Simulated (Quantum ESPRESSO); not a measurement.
# TiAu: spin-resolved density of states, part 2 of 2

Wanted: the exchange-split electronic structure of TiAu.

Quantum ESPRESSO 7.5; PBE; plane waves with GBRV 1.5 PBE potentials, no spin-orbit coupling.

So far: Set-up; Ground-state run.

### Step 3. Post-processing

Level of this step: PBE; plane waves with GBRV 1.5 PBE potentials, no spin-orbit coupling, projections on orthogonalised atomic orbitals (Quantum ESPRESSO).

The input, projwfc.in:

```
&PROJWFC
  prefix = 'pwscf'
  outdir = './tmp'
  filpdos = 'pdos'
  ngauss = 0
  degauss = 0.01
  DeltaE = 0.05
  Emin = 6.15
  Emax = 20.15
/
```

On the command line:

```bash
$ OMP_NUM_THREADS=1 mpirun -n 4 projwfc.x -nk 4 -in projwfc.in > projwfc.out
```

Log:

```text
[banner, memory and clock lines left out]
Program PROJWFC v.7.5 starts

     [... lines left out ...]
     IMPORTANT: XC functional enforced from input :
     Exchange-correlation= PBE
                           (   1   4   3   4   0   0   0)
     Any further DFT definition will be discarded
     Please, verify this is what you really want

     G-vector sticks info

     Check: negative core charge=   -0.000003

     negative rho (up, down):  2.232E-03 2.232E-03

     Gaussian broadening (read from input): ngauss,degauss=   0    0.010000

     Calling projwave ....

  Problem Sizes
  natomwfc =           76
  nbnd     =           63
  nkstot   =           96
  npwx     =         3916
  nkb      =          172

     Atomic states used for projection
     (read from pseudopotential files):

     state #   1: atom   1 (Ti1), wfc  1 (l=0 m= 1)
     state #   2: atom   1 (Ti1), wfc  2 (l=1 m= 1)
     state #   3: atom   1 (Ti1), wfc  2 (l=1 m= 2)
     state #   4: atom   1 (Ti1), wfc  2 (l=1 m= 3)
     state #   5: atom   1 (Ti1), wfc  3 (l=0 m= 1)
     state #   6: atom   1 (Ti1), wfc  4 (l=2 m= 1)
     state #   7: atom   1 (Ti1), wfc  4 (l=2 m= 2)
     state #   8: atom   1 (Ti1), wfc  4 (l=2 m= 3)
     state #   9: atom   1 (Ti1), wfc  4 (l=2 m= 4)
     state #  10: atom   1 (Ti1), wfc  4 (l=2 m= 5)
     state #  11: atom   2 (Ti2), wfc  1 (l=0 m= 1)
     state #  12: atom   2 (Ti2), wfc  2 (l=1 m= 1)
     state #  13: atom   2 (Ti2), wfc  2 (l=1 m= 2)
     state #  14: atom   2 (Ti2), wfc  2 (l=1 m= 3)
     state #  15: atom   2 (Ti2), wfc  3 (l=0 m= 1)
     state #  16: atom   2 (Ti2), wfc  4 (l=2 m= 1)
     state #  17: atom   2 (Ti2), wfc  4 (l=2 m= 2)
     state #  18: atom   2 (Ti2), wfc  4 (l=2 m= 3)
     state #  19: atom   2 (Ti2), wfc  4 (l=2 m= 4)
     state #  20: atom   2 (Ti2), wfc  4 (l=2 m= 5)
     state #  21: atom   3 (Ti2), wfc  1 (l=0 m= 1)
     state #  22: atom   3 (Ti2), wfc  2 (l=1 m= 1)
     state #  23: atom   3 (Ti2), wfc  2 (l=1 m= 2)
     state #  24: atom   3 (Ti2), wfc  2 (l=1 m= 3)
     state #  25: atom   3 (Ti2), wfc  3 (l=0 m= 1)
     state #  26: atom   3 (Ti2), wfc  4 (l=2 m= 1)
     state #  27: atom   3 (Ti2), wfc  4 (l=2 m= 2)
     state #  28: atom   3 (Ti2), wfc  4 (l=2 m= 3)
     state #  29: atom   3 (Ti2), wfc  4 (l=2 m= 4)
     state #  30: atom   3 (Ti2), wfc  4 (l=2 m= 5)
     state #  31: atom   4 (Ti1), wfc  1 (l=0 m= 1)
     state #  32: atom   4 (Ti1), wfc  2 (l=1 m= 1)
     state #  33: atom   4 (Ti1), wfc  2 (l=1 m= 2)
     state #  34: atom   4 (Ti1), wfc  2 (l=1 m= 3)
     state #  35: atom   4 (Ti1), wfc  3 (l=0 m= 1)
     state #  36: atom   4 (Ti1), wfc  4 (l=2 m= 1)
     state #  37: atom   4 (Ti1), wfc  4 (l=2 m= 2)
     state #  38: atom   4 (Ti1), wfc  4 (l=2 m= 3)
     state #  39: atom   4 (Ti1), wfc  4 (l=2 m= 4)
     state #  40: atom   4 (Ti1), wfc  4 (l=2 m= 5)
     state #  41: atom   5 (Au ), wfc  1 (l=2 m= 1)
     state #  42: atom   5 (Au ), wfc  1 (l=2 m= 2)
     state #  43: atom   5 (Au ), wfc  1 (l=2 m= 3)
     state #  44: atom   5 (Au ), wfc  1 (l=2 m= 4)
     state #  45: atom   5 (Au ), wfc  1 (l=2 m= 5)
     state #  46: atom   5 (Au ), wfc  2 (l=0 m= 1)
     state #  47: atom   5 (Au ), wfc  3 (l=1 m= 1)
     state #  48: atom   5 (Au ), wfc  3 (l=1 m= 2)
     state #  49: atom   5 (Au ), wfc  3 (l=1 m= 3)
     state #  50: atom   6 (Au ), wfc  1 (l=2 m= 1)
     state #  51: atom   6 (Au ), wfc  1 (l=2 m= 2)
     state #  52: atom   6 (Au ), wfc  1 (l=2 m= 3)
     state #  53: atom   6 (Au ), wfc  1 (l=2 m= 4)
     state #  54: atom   6 (Au ), wfc  1 (l=2 m= 5)
     state #  55: atom   6 (Au ), wfc  2 (l=0 m= 1)
     state #  56: atom   6 (Au ), wfc  3 (l=1 m= 1)
     state #  57: atom   6 (Au ), wfc  3 (l=1 m= 2)
     state #  58: atom   6 (Au ), wfc  3 (l=1 m= 3)
     state #  59: atom   7 (Au ), wfc  1 (l=2 m= 1)
     state #  60: atom   7 (Au ), wfc  1 (l=2 m= 2)
     state #  61: atom   7 (Au ), wfc  1 (l=2 m= 3)
     state #  62: atom   7 (Au ), wfc  1 (l=2 m= 4)
     state #  63: atom   7 (Au ), wfc  1 (l=2 m= 5)
     state #  64: atom   7 (Au ), wfc  2 (l=0 m= 1)
     state #  65: atom   7 (Au ), wfc  3 (l=1 m= 1)
     state #  66: atom   7 (Au ), wfc  3 (l=1 m= 2)
     state #  67: atom   7 (Au ), wfc  3 (l=1 m= 3)
     state #  68: atom   8 (Au ), wfc  1 (l=2 m= 1)
     state #  69: atom   8 (Au ), wfc  1 (l=2 m= 2)
     state #  70: atom   8 (Au ), wfc  1 (l=2 m= 3)
     state #  71: atom   8 (Au ), wfc  1 (l=2 m= 4)
     state #  72: atom   8 (Au ), wfc  1 (l=2 m= 5)
     state #  73: atom   8 (Au ), wfc  2 (l=0 m= 1)
     state #  74: atom   8 (Au ), wfc  3 (l=1 m= 1)
     state #  75: atom   8 (Au ), wfc  3 (l=1 m= 2)
     state #  76: atom   8 (Au ), wfc  3 (l=1 m= 3)

 [... projections of the bands left out ...]

Lowdin Charges:

     Atom #   1: total charge =  10.7015, s =  2.2972, p =  5.9781, d =  2.4261,
                 spin up      =   5.8120, s =  1.1628,
                 spin up      =   5.8120, p =  2.9897, pz=  0.9965, px=  0.9964, py=  0.9968,
                 spin up      =   5.8120, d =  1.6595, dz2=  0.2605, dxz=  0.4308, dyz=  0.2669, dx2-y2=  0.4509, dxy=  0.2504,
                 spin down    =   4.8895, s =  1.1344,
                 spin down    =   4.8895, p =  2.9884, pz=  0.9963, px=  0.9958, py=  0.9963,
                 spin down    =   4.8895, d =  0.7666, dz2=  0.1752, dxz=  0.0788, dyz=  0.2160, dx2-y2=  0.0901, dxy=  0.2065,
                 polarization =   0.9225, s =  0.0283, p =  0.0013, d =  0.8929,
     Atom #   2: total charge =  10.7014, s =  2.2972, p =  5.9781, d =  2.4261,
                 spin up      =   4.8894, s =  1.1344,
                 spin up      =   4.8894, p =  2.9884, pz=  0.9963, px=  0.9958, py=  0.9963,
                 spin up      =   4.8894, d =  0.7666, dz2=  0.1752, dxz=  0.0788, dyz=  0.2160, dx2-y2=  0.0901, dxy=  0.2065,
                 spin down    =   5.8120, s =  1.1628,
                 spin down    =   5.8120, p =  2.9897, pz=  0.9965, px=  0.9964, py=  0.9968,
                 spin down    =   5.8120, d =  1.6595, dz2=  0.2605, dxz=  0.4308, dyz=  0.2669, dx2-y2=  0.4509, dxy=  0.2504,
                 polarization =  -0.9225, s = -0.0283, p = -0.0013, d = -0.8929,
     Atom #   3: total charge =  10.7014, s =  2.2972, p =  5.9781, d =  2.4261,
                 spin up      =   4.8894, s =  1.1344,
                 spin up      =   4.8894, p =  2.9884, pz=  0.9963, px=  0.9958, py=  0.9963,
                 spin up      =   4.8894, d =  0.7666, dz2=  0.1752, dxz=  0.0788, dyz=  0.2160, dx2-y2=  0.0901, dxy=  0.2065,
                 spin down    =   5.8120, s =  1.1628,
                 spin down    =   5.8120, p =  2.9897, pz=  0.9965, px=  0.9964, py=  0.9968,
                 spin down    =   5.8120, d =  1.6595, dz2=  0.2605, dxz=  0.4308, dyz=  0.2669, dx2-y2=  0.4509, dxy=  0.2504,
                 polarization =  -0.9225, s = -0.0283, p = -0.0013, d = -0.8929,
     Atom #   4: total charge =  10.7015, s =  2.2972, p =  5.9781, d =  2.4261,
                 spin up      =   5.8120, s =  1.1628,
                 spin up      =   5.8120, p =  2.9897, pz=  0.9965, px=  0.9964, py=  0.9968,
                 spin up      =   5.8120, d =  1.6595, dz2=  0.2605, dxz=  0.4308, dyz=  0.2669, dx2-y2=  0.4509, dxy=  0.2504,
                 spin down    =   4.8895, s =  1.1344,
                 spin down    =   4.8895, p =  2.9884, pz=  0.9963, px=  0.9958, py=  0.9963,
                 spin down    =   4.8895, d =  0.7666, dz2=  0.1752, dxz=  0.0788, dyz=  0.2160, dx2-y2=  0.0901, dxy=  0.2065,
                 polarization =   0.9225, s =  0.0283, p =  0.0013, d =  0.8929,
     Atom #   5: total charge =  12.2218, s =  0.9028, p =  1.7833, d =  9.5358,
                 spin up      =   6.0966, s =  0.4555,
                 spin up      =   6.0966, p =  0.8811, pz=  0.3277, px=  0.2923, py=  0.2611,
                 spin up      =   6.0966, d =  4.7600, dz2=  0.9543, dxz=  0.9480, dyz=  0.9532, dx2-y2=  0.9466, dxy=  0.9580,
                 spin down    =   6.1253, s =  0.4473,
                 spin down    =   6.1253, p =  0.9022, pz=  0.3267, px=  0.3132, py=  0.2623,
                 spin down    =   6.1253, d =  4.7758, dz2=  0.9535, dxz=  0.9543, dyz=  0.9549, dx2-y2=  0.9574, dxy=  0.9558,
                 polarization =  -0.0287, s =  0.0082, p = -0.0212, d = -0.0158,
     Atom #   6: total charge =  12.2219, s =  0.9028, p =  1.7833, d =  9.5358,
                 spin up      =   6.1253, s =  0.4473,
                 spin up      =   6.1253, p =  0.9022, pz=  0.3267, px=  0.3132, py=  0.2623,
                 spin up      =   6.1253, d =  4.7758, dz2=  0.9535, dxz=  0.9543, dyz=  0.9549, dx2-y2=  0.9574, dxy=  0.9558,
                 spin down    =   6.0966, s =  0.4555,
                 spin down    =   6.0966, p =  0.8811, pz=  0.3277, px=  0.2923, py=  0.2611,
                 spin down    =   6.0966, d =  4.7600, dz2=  0.9542, dxz=  0.9480, dyz=  0.9532, dx2-y2=  0.9466, dxy=  0.9580,
                 polarization =   0.0287, s = -0.0082, p =  0.0212, d =  0.0158,
     Atom #   7: total charge =  12.2219, s =  0.9028, p =  1.7833, d =  9.5358,
                 spin up      =   6.1253, s =  0.4473,
                 spin up      =   6.1253, p =  0.9022, pz=  0.3267, px=  0.3132, py=  0.2623,
                 spin up      =   6.1253, d =  4.7758, dz2=  0.9535, dxz=  0.9543, dyz=  0.9549, dx2-y2=  0.9574, dxy=  0.9558,
                 spin down    =   6.0966, s =  0.4555,
                 spin down    =   6.0966, p =  0.8811, pz=  0.3277, px=  0.2923, py=  0.2611,
                 spin down    =   6.0966, d =  4.7600, dz2=  0.9542, dxz=  0.9480, dyz=  0.9532, dx2-y2=  0.9466, dxy=  0.9580,
                 polarization =   0.0287, s = -0.0082, p =  0.0212, d =  0.0158,
     Atom #   8: total charge =  12.2218, s =  0.9028, p =  1.7833, d =  9.5358,
                 spin up      =   6.0966, s =  0.4555,
                 spin up      =   6.0966, p =  0.8811, pz=  0.3277, px=  0.2923, py=  0.2611,
                 spin up      =   6.0966, d =  4.7600, dz2=  0.9543, dxz=  0.9480, dyz=  0.9532, dx2-y2=  0.9466, dxy=  0.9580,
                 spin down    =   6.1253, s =  0.4473,
                 spin down    =   6.1253, p =  0.9022, pz=  0.3267, px=  0.3132, py=  0.2623,
                 spin down    =   6.1253, d =  4.7758, dz2=  0.9535, dxz=  0.9543, dyz=  0.9549, dx2-y2=  0.9574, dxy=  0.9558,
                 polarization =  -0.0287, s =  0.0082, p = -0.0212, d = -0.0158,
     Spilling Parameter:   0.0033
```

Elapsed: 4.7 s, on 4 MPI ranks of Arm Neoverse V2, shared host; peak memory 0.41 GiB.

The density of states has structure finer than the step of the table below, so its rows give means over 0.5 eV, whole bins alone (the curve runs from -9.00 to 5.05 eV). Peaks (eV: height): up -5.95: 9.1, -4.40: 8.15, 0.80: 5.38, 2.10: 8.08; down -5.95: 9.1, -4.40: 8.15, 0.80: 5.38, 2.10: 8.08; Ti1 d up -0.45: 1.41, 1.90: 1.98; Ti1 d down 0.80: 1.44, 1.25: 1.19, 2.15: 2.1; Ti2 d up 0.80: 1.44, 1.25: 1.19, 2.15: 2.1.

Gaussian broadening of 0.136 eV on the SCF mesh. Table of density of states by energy, zero at the Fermi level; means over each step; 7 of 8 lines; values in states/eV/cell:

| energy (eV) | up | down | Ti1 d up | Ti1 d down | Ti2 d up | Ti2 d down | Au5 p up |
| --- | --- | --- | --- | --- | --- | --- | --- |
| -8.5 | 0.181 | 0.181 | 8.0e-5 | 9.0e-5 | 9.0e-5 | 8.0e-5 | 0.00864 |
| -8.0 | 0.333 | 0.333 | 4.3e-4 | 4.2e-4 | 4.2e-4 | 4.3e-4 | 0.0233 |
| -7.5 | 0.573 | 0.573 | 0.00156 | 0.00141 | 0.00141 | 0.00156 | 0.0459 |
| -7.0 | 1.00 | 1.00 | 0.00656 | 0.00582 | 0.00582 | 0.00656 | 0.0719 |
| -6.5 | 3.62 | 3.62 | 0.0552 | 0.0416 | 0.0416 | 0.0552 | 0.0970 |
| -6.0 | 8.35 | 8.35 | 0.108 | 0.0843 | 0.0842 | 0.108 | 0.0684 |
| -5.5 | 7.26 | 7.26 | 0.0797 | 0.0649 | 0.0649 | 0.0797 | 0.0640 |
| -5.0 | 6.79 | 6.79 | 0.0764 | 0.0646 | 0.0646 | 0.0764 | 0.0724 |
| -4.5 | 7.43 | 7.43 | 0.0887 | 0.0741 | 0.0741 | 0.0887 | 0.0622 |
| -4.0 | 6.29 | 6.29 | 0.0799 | 0.0674 | 0.0674 | 0.0799 | 0.0871 |
| -3.5 | 2.78 | 2.78 | 0.0536 | 0.0438 | 0.0438 | 0.0536 | 0.0889 |
| -3.0 | 1.68 | 1.68 | 0.0700 | 0.0539 | 0.0539 | 0.0700 | 0.0967 |
| -2.5 | 1.08 | 1.08 | 0.0643 | 0.0489 | 0.0489 | 0.0643 | 0.0771 |
| -2.0 | 0.680 | 0.680 | 0.0490 | 0.0331 | 0.0331 | 0.0490 | 0.0623 |
| -1.5 | 2.12 | 2.12 | 0.254 | 0.173 | 0.173 | 0.254 | 0.159 |
| -1.0 | 3.42 | 3.42 | 0.672 | 0.265 | 0.265 | 0.672 | 0.217 |
| -0.5 | 4.62 | 4.62 | 1.24 | 0.331 | 0.331 | 1.24 | 0.219 |
| 0.0 | 3.46 | 3.46 | 0.812 | 0.383 | 0.383 | 0.812 | 0.142 |
| 0.5 | 4.35 | 4.35 | 0.607 | 1.09 | 1.09 | 0.607 | 0.121 |
| 1.0 | 4.70 | 4.70 | 0.837 | 1.12 | 1.12 | 0.837 | 0.0836 |
| 1.5 | 5.49 | 5.49 | 1.39 | 1.000 | 1.00 | 1.39 | 0.0743 |
| 2.0 | 7.06 | 7.06 | 1.62 | 1.53 | 1.53 | 1.62 | 0.0695 |
| 2.5 | 3.75 | 3.75 | 0.436 | 1.16 | 1.16 | 0.436 | 0.0672 |
| 3.0 | 2.22 | 2.22 | 0.231 | 0.570 | 0.570 | 0.231 | 0.0795 |
| 3.5 | 1.58 | 1.58 | 0.170 | 0.329 | 0.329 | 0.170 | 0.0699 |
| 4.0 | 1.54 | 1.54 | 0.141 | 0.264 | 0.264 | 0.141 | 0.0763 |
| 4.5 | 0.973 | 0.973 | 0.0671 | 0.149 | 0.149 | 0.0671 | 0.0771 |

### Step 4. Outcome

| Property | Result |
| --- | --- |
| state | antiferromagnetic |
| largest moment in a sphere | 0.780 μB |

In words: The most distinct maxima of the density of states (up) lie at -5.95, -4.40, -0.45, 0.80 and 2.10 eV, the highest at -5.95 eV. These are Kohn–Sham states without spin–orbit coupling, on the mesh of the self-consistent run. The moments are opposed on like sites, so the totals of the two spins are equal and the projections on single atoms show the splitting. Energies are free energies at an electronic temperature of 1160 K, which lowers moments and differences where the moments are itinerant.

[Logs and program files are shortened in this print: banners, set-up blocks, solver, clock and traceback lines can be left out without a mark of their own.]

[Logs are printed without paths, hosts, clocks, repeated set-up lines and the standing remarks that a program may print on its own settings, such as how far it seeks lower states.]

[Hosts, paths, dates, database ids (printed as entryN), source tags and the programs' standing remarks are cut or masked in the printed files.]

[Where a cell is said to come from a database of computed structures, the database is the Materials Project.]
